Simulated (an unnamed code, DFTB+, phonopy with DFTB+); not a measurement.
# MgTe (Fm-3m): a ladder of cost for phonons

Wanted: phonons of MgTe (Fm-3m) from tight binding beside DFT, with their cost.

Main program and level: unnamed code; DFT LDA, scalar-relativistic, plane waves, PAW (first level).

## Step 1: Set-up

The structure is cubic, space group Fm-3m (No. 225). Conventional cell: a = 5.945 Å, b = 5.945 Å, c = 5.945 Å, α = 90.00°, β = 90.00°, γ = 90.00°. Mg has 6 Te at 2.97 Å nearest. Nearest to Te lie 6 Mg at 2.97 Å. Farther neighbours and most contacts between anions are not listed.

## Step 2: A first look

A cheap run with smearing and empty bands tells whether the crystal has a gap, which sets the smearing width and the k meshes later on.

input.yaml reads:

```yaml
crystal:
  lattice:
    - [-2.97239522, 0.0, 2.97239522]
    - [0.0, 2.97239522, 2.97239522]
    - [-2.97239522, 2.97239522, 0.0]
  atoms:
    - { symbol: Mg, position: [0.0, 0.0, 0.0] }
    - { symbol: Te, position: [0.5, 0.5, 0.5] }
kpoints:
  mp_grid: { grid: [6, 6, 6] }
hamiltonian:
  xc: lda
scf:
  occupations: { method: gaussian, width: 0.1 }
output:
  forces: true
  stress: true
  eigenvalues: true
```

On the command line:

```console
$ dft run input.yaml --threads 2 --pin off --max-ram 5120MiB --backend cpu --events-out ev --progress --plain --runs-dir out
```

Numbers of over 12 decimals in the logs are rounded to 6 here.

The program printed:

```text
Engine: dft, x86_64-unknown-linux-gnu
Pseudopotentials: kind: paw
Pseudopotential: Mg, paw, valence charge 10, recommended cutoff 420 eV (normal), Mg.paw
Pseudopotential: Te, paw, valence charge 16, recommended cutoff 420 eV (normal), Te.paw
Functional definition: SPW92
  exchange = slater_x
  correlation = pw_c
Crystal: 2 atoms, lattice volume = 52.523 Å³
Basis set: ecut = 420 eV, 965 PW (Γ)
Bands: 17, of which v1, the nominal top of the filled ones, is band 13 counted from 1 (12 counted from 0)
Symmetry: 48 space group operations
Space group: Fm-3m (ITA 225), of the structure as read, at distance tolerance 3.7e-5 Å
k-points: 16 of 216
Non-local potential: Mg, projectors of the file, l = 0: 3, l = 1: 2, l = 2: 1
Non-local potential: Te, projectors of the file, l = 0: 2, l = 1: 2, l = 2: 2, l = 3: 2
PAW form: soft (Blöchl's): semilocal exchange-correlation on the pseudo side does not see the compensation charge
[...]
E_ewald      = -2399.127781
  E_core_change = 0.829141  (= ΣΔE_core)
  E_smearing   = -0.000067  (= −TS)
  E_closure    = 0.000000  (closes the sum)
  Σ components = -8730.469062   (vs F -8730.469062, Δ=0.00e0)
--- Forces (eV/Å), atoms counted from 1 ---
  atom   1  Mg     0.00000000     0.00000000     0.00000000
  atom   2  Te    -0.00000000    -0.00000000     0.00000000
  max |Σ_I F_I| component: 2.85e-29 eV/Å
--- Stress (GPa, compression-positive) ---
       -2.355311      -0.000000       0.000000
        0.000000      -2.355311      -0.000000
        0.000000      -0.000000      -2.355311
  P = ⅓ Tr σ = -2.3553 GPa (-23.553 kbar)
--- Band table (eV; the first three rows and the last of 16) ---
  k-point 0: bands = [... 9 lower, -4.0583, 7.4288, 7.4288, 7.4288, 9.4315, 13.4773, 13.4773, 13.4773]
  k-point 1: bands = [... 9 lower, -3.8347, 5.5945, 7.2805, 7.2805, 10.6259, 13.3614, 13.4230, 13.4230]
  k-point 2: bands = [... 9 lower, -3.2907, 3.4859, 7.0318, 7.0318, 10.6808, 12.2823, 12.2823, 13.7183]
  k-point 15: bands = [... 9 lower, -2.5806, 3.7457, 4.7946, 4.8467, 9.6571, 12.2136, 13.8282, 15.7071]
[key lines of the parts left out:]
SCF converged after 6 iterations
Free energy (F): -8730.469062 eV
Fermi energy:    7.606814 eV
```

Run time: 0.26 s. Hardware: 2 threads of AMD EPYC 9R45, shared host; peak memory 0.32 GiB; 0.41 s of CPU time.

Worked out from the results:

```
pressure          : -2.355 GPa
volume per atom   : 26.26 Å³
gap on the k-mesh : 0.3557 eV
```

A gap of 0.36 eV opens on this mesh, so the crystal is taken as an insulator; the start stands at -2.4 GPa.

## Step 3: Relaxation

Harmonic phonons need atoms free of forces, and the cell at zero pressure is wanted, so the reference level first brings cell and atoms to rest.

input.yaml, the sections that differ from step 2:

```yaml
kpoints:
  mp_grid: { grid: [10, 10, 10] }
scf:
  occupations: { method: gaussian, width: 0.02 }
relax:
  adjacent_minimum: "off"
  f_tol: 0.005
  max_steps: 80
  cell: { stress_tol: 0.05 }
# crystal, hamiltonian, output: as in step 2
```

The program printed:

```text
[...]
Crystal: 2 atoms, lattice volume = 52.523 Å³
Basis set: ecut = 420 eV, 965 PW (Γ)
Bands: 17, of which v1, the nominal top of the filled ones, is band 13 counted from 1 (12 counted from 0)
Symmetry: 48 space group operations
[...]
k-points: 47 of 1000
[...]
SCF iter   1: F=—  HF=-8730.485097 eV  |F-HF|=—  |Δ(HF+E_count)|=         —  Δρ=5.22e-3  dr2=5.20e-3  ethr=1.77e-3  ⟨swp⟩=6.0  Hψ=4243  notcnv=0
[...]
SCF iter   6: F=-8730.479129 eV  HF=-8730.479129 eV  |F-HF|=7.22e-9  |Δ(HF+E_count)|=   2.41e-7  Δρ=3.91e-6  dr2=9.84e-9  ethr=3.85e-10  ⟨swp⟩=5.2  Hψ=3141  notcnv=0
SCF 1 converged in 6 iterations: F = -8730.479129 eV  dr2 = 9.84e-9
[...]
relax step   1: F+E_penalty+E_count = -8730.47912910 eV  Δ(F+E_penalty+E_count) = +0.000e0 eV  max|allowed force component| = 1.722e-29 eV/Å  Δτ_max = 0.0000 Å  P = -2.405 GPa  Ω = 52.523 Å³  (6 SCF iters, dr2 threshold 1.00e-7 eV, accepted)
[...]
relax step   2: F+E_penalty+E_count = -8730.49760245 eV  Δ(F+E_penalty+E_count) = -1.847e-2 eV  max|allowed force component| = 5.943e-29 eV/Å  Δτ_max = 0.0000 Å  P = +0.905 GPa  Ω = 49.126 Å³  energy of the carried Pulay correction = +4.960e-4 eV  (5 SCF iters, dr2 threshold 2.00e-7 eV, accepted)
[...]
relax step   4: F+E_penalty+E_count = -8730.49975063 eV  Δ(F+E_penalty+E_count) = -2.588e-5 eV  max|allowed force component| = 4.503e-29 eV/Å  Δτ_max = 0.0000 Å  P = -0.002 GPa  Ω = 49.943 Å³  energy of the carried Pulay correction = +3.737e-4 eV  (3 SCF iters, dr2 threshold 1.35e-8 eV, accepted)
[...]
relax step   5: F+E_penalty+E_count = -8730.49938249 eV  Δ(F+E_penalty+E_count) = +3.681e-4 eV  max|allowed force component| = 2.353e-29 eV/Å  Δτ_max = 0.0000 Å  P = -0.003 GPa  Ω = 49.943 Å³  stress off target by 3.27e-3 GPa  SCF on the basis re-selected at this cell (its energy is not comparable with the rows above)  (5 SCF iters)
basis re-selected at this cell: Δ(F+E_penalty+E_count) = +3.681e-4 eV, ΔP = -0.001 GPa vs the last step (what re-selecting the basis moved, of the pressure what is left beyond the Pulay correction that the steps carried, after the strain that the cell walked since its last selection, with what the two solves' SCF thresholds leave and, on support functions, any second-order correction that the steps lacked; it is no m [...]
SCF converged after 5 iterations
Free energy (F): -8730.499382 eV
[...]
Internal energy: -8730.499382 eV  (E = F + TS)
E sigma→0 (E₀):  -8730.499382 eV
Fermi energy:    8.284307 eV
[...]
--- Stress (GPa, compression-positive) ---
       -0.003270       0.000000       0.000000
        0.000000      -0.003270      -0.000000
        0.000000      -0.000000      -0.003270
  P = ⅓ Tr σ = -0.0033 GPa (-0.033 kbar)
--- Band table (eV; the first three rows and the last of 47) ---
  k-point 0: bands = [... 9 lower, -3.6895, 8.0893, 8.0893, 8.0893, 10.4235, 14.1030, 14.1030, 14.1030]
  k-point 1: bands = [... 9 lower, -3.5998, 7.1793, 8.0230, 8.0230, 11.1058, 13.9363, 14.2666, 14.2666]
  k-point 2: bands = [... 9 lower, -3.3447, 5.6943, 7.8653, 7.8653, 11.5979, 13.8782, 13.8782, 14.3736]
  k-point 46: bands = [... 9 lower, -2.0357, 4.3255, 5.0014, 5.2393, 10.9623, 13.4659, 13.9817, 15.6995]
--- Relaxed structure (4 steps of the walk, 4 accepted, 1 SCFs on fresh bases) ---
  F+E_penalty+E_count = -8730.49938249 eV   max|allowed force component| = 2.353e-29 eV/Å   (the final SCF, on the basis selected at the relaxed cell)
  cell:  # Å, volume = 49.9431 Å³
    - [-2.922907, 0, 2.922907]
    - [0, 2.922907, 2.922907]
    - [-2.922907, 2.922907, 0]
  atoms:
    - { symbol: Mg, position: [0, 0, 0] }
    - { symbol: Te, position: [0.500000, 0.500000, 0.500000] }
```

The job ended after 2 s (2 threads; peak memory 0.41 GiB; 3.7 s of CPU time).

Relaxation path:

```csv
step,energy less that of the first step (eV),largest force component (eV/Å),pressure (GPa),volume (Å³)
1,0.0000,0.0000,-2.40,52.52
2,-0.0185,0.0000,0.91,49.13
3,-0.0206,0.0000,-0.07,50.01
4,-0.0206,0.0000,0.00,49.94
5*,-0.0203,0.0000,0.00,49.94
```

Relaxation steps marked * repeat the geometry before them on a plane-wave basis chosen anew for their cell, so energy and pressure can jump there.

Forces are held to the 48 operations that the run works with; a distortion that breaks them can't arise in this run.

```csv
"conventional cell, symmetrised",before,after,change
a (Å),5.945,5.846,-1.7 %
b (Å),5.945,5.846,-1.7 %
c (Å),5.945,5.846,-1.7 %
volume (Å³/atom),26.26,24.97,-4.9 %
```

Final coordinates:

```xyz
2
Lattice="-2.9229 0.0000 2.9229 0.0000 2.9229 2.9229 -2.9229 2.9229 0.0000" Properties=species:S:1:pos:R:3 pbc="T T T"
Mg    0.0000    0.0000    0.0000
Te   -2.9229    2.9229    2.9229
```

Numbers from this step:

| Property | Result |
| --- | --- |
| pressure | -0.003270 GPa |
| gap on the k-mesh | 0.3900 eV |
| volume per atom | 24.97 Å³ |

## Step 4: Tight relaxation

Linear response wants forces and stress near zero, so the relaxation is tightened. Mesh or smearing change with it, which can move the cell a little.

input.yaml reads:

```yaml
crystal:
  lattice:
    - [-2.9229072269, 0.0, 2.9229072269]
    - [0.0, 2.9229072269, 2.9229072269]
    - [-2.9229072269, 2.9229072269, 0.0]
  atoms:
    - { symbol: Mg, position: [0.0, 0.0, 0.0] }
    - { symbol: Te, position: [0.5, 0.5, 0.5] }
kpoints:
  mp_grid: { grid: [12, 12, 12] }
hamiltonian:
  xc: lda
scf:
  occupations: { method: fixed }
output:
  forces: true
  stress: true
  eigenvalues: true
relax:
  adjacent_minimum: "off"
  f_tol: 0.001
  max_steps: 60
  cell: { stress_tol: 0.01 }
```

The program printed:

```text
[...]
Crystal: 2 atoms, lattice volume = 49.943 Å³
Basis set: ecut = 420 eV, 941 PW (Γ)
Bands: 17, of which v1, the nominal top of the filled ones, is band 13 counted from 1 (12 counted from 0)
Symmetry: 48 space group operations
[...]
k-points: 72 of 1728
[...]
SCF iter   1: F=—  HF=-8730.505586 eV  |F-HF|=—  |Δ(HF+E_count)|=         —  Δρ=5.47e-3  dr2=5.20e-3  ethr=1.77e-3  ⟨swp⟩=4.8  Hψ=5469  notcnv=0  defer=122
[...]
SCF iter   6: F=-8730.499573 eV  HF=-8730.499573 eV  |F-HF|=5.78e-8  |Δ(HF+E_count)|=   2.37e-7  Δρ=1.22e-5  dr2=6.60e-8  ethr=3.85e-10  ⟨swp⟩=6.6  Hψ=6470  notcnv=0
SCF 1 converged in 6 iterations: F = -8730.499573 eV  dr2 = 6.60e-8
[...]
relax step   1: F+E_penalty+E_count = -8730.49957315 eV  Δ(F+E_penalty+E_count) = +0.000e0 eV  max|allowed force component| = 1.203e-29 eV/Å  Δτ_max = 0.0000 Å  P = -0.004 GPa  Ω = 49.943 Å³  (6 SCF iters, dr2 threshold 1.00e-7 eV, accepted)
[...]
SCF 2 converged in 5 iterations: F = -8730.499573 eV  dr2 = 6.42e-13
relax step   2: F+E_penalty+E_count = -8730.49957319 eV  Δ(F+E_penalty+E_count) = -3.125e-8 eV  max|allowed force component| = 1.905e-29 eV/Å  Δτ_max = 0.0000 Å  P = -0.004 GPa  Ω = 49.943 Å³  stress off target by 4.28e-3 GPa  SCF on the basis re-selected at this cell (its energy is not comparable with the rows above)  (5 SCF iters)
basis re-selected at this cell: Δ(F+E_penalty+E_count) = -3.125e-8 eV, ΔP = +0.000 GPa vs the last step (what re-selecting the basis moved, of the pressure what is left beyond the Pulay correction that the steps carried, after the strain that the cell walked since its last selection, with what the two solves' SCF thresholds leave and, on support functions, any second-order correction that the steps lacked; it is no m [...]
SCF converged after 5 iterations
Free energy (F): -8730.499573 eV
[...]
Internal energy: -8730.499573 eV  (E = F + TS)
E sigma→0 (E₀):  -8730.499573 eV
Fermi energy:    8.091803 eV
[...]
--- Stress (GPa, compression-positive) ---
       -0.004277      -0.000000       0.000000
       -0.000000      -0.004277      -0.000000
        0.000000      -0.000000      -0.004277
  P = ⅓ Tr σ = -0.0043 GPa (-0.043 kbar)
--- Band table (eV; the first three rows and the last of 72) ---
  k-point 0: bands = [... 9 lower, -3.6896, 8.0891, 8.0891, 8.0891, 10.4234, 14.1030, 14.1030, 14.1030]
  k-point 1: bands = [... 9 lower, -3.6271, 7.4082, 8.0423, 8.0423, 10.9540, 13.9570, 14.2296, 14.2296]
  k-point 2: bands = [... 9 lower, -3.4461, 6.1917, 7.9229, 7.9229, 11.5323, 14.1135, 14.1235, 14.1235]
  k-point 71: bands = [... 9 lower, -2.0315, 4.6396, 4.6396, 5.1734, 11.4350, 13.4307, 14.5370, 14.5370]
--- Relaxed structure (1 steps of the walk, 1 accepted, 1 SCFs on fresh bases) ---
[...]
cell:  # Å, volume = 49.9431 Å³
    - [-2.9229072269, 0.0, 2.9229072269]
    - [0.0, 2.9229072269, 2.9229072269]
    - [-2.9229072269, 2.9229072269, 0.0]
  atoms:
    - { symbol: Mg, position: [0.0, 0.0, 0.0] }
    - { symbol: Te, position: [0.5, 0.5, 0.5] }
```

Wall time 1.2 s (2 threads); peak memory 0.42 GiB; 2.3 s of CPU time.

Little changed from the start: no atom moved by 0.005 Å and no cell edge by 0.1 %.

Numbers from this step:

- pressure: -0.004277 GPa
- gap on the k-mesh: 0.3875 eV

The pressure is down to 0.004 GPa, small enough for phonons.

[end of part 1 of 3]

[Host names and launcher messages were left out of these logs when they were recorded.]

[Logs are printed without paths, hosts, clocks, repeated set-up lines and the standing remarks that a program may print on its own settings, such as how far it seeks lower states.]

[Hosts, paths, dates, database ids (printed as entryN), source tags and the programs' standing remarks are cut or masked in the printed files.]
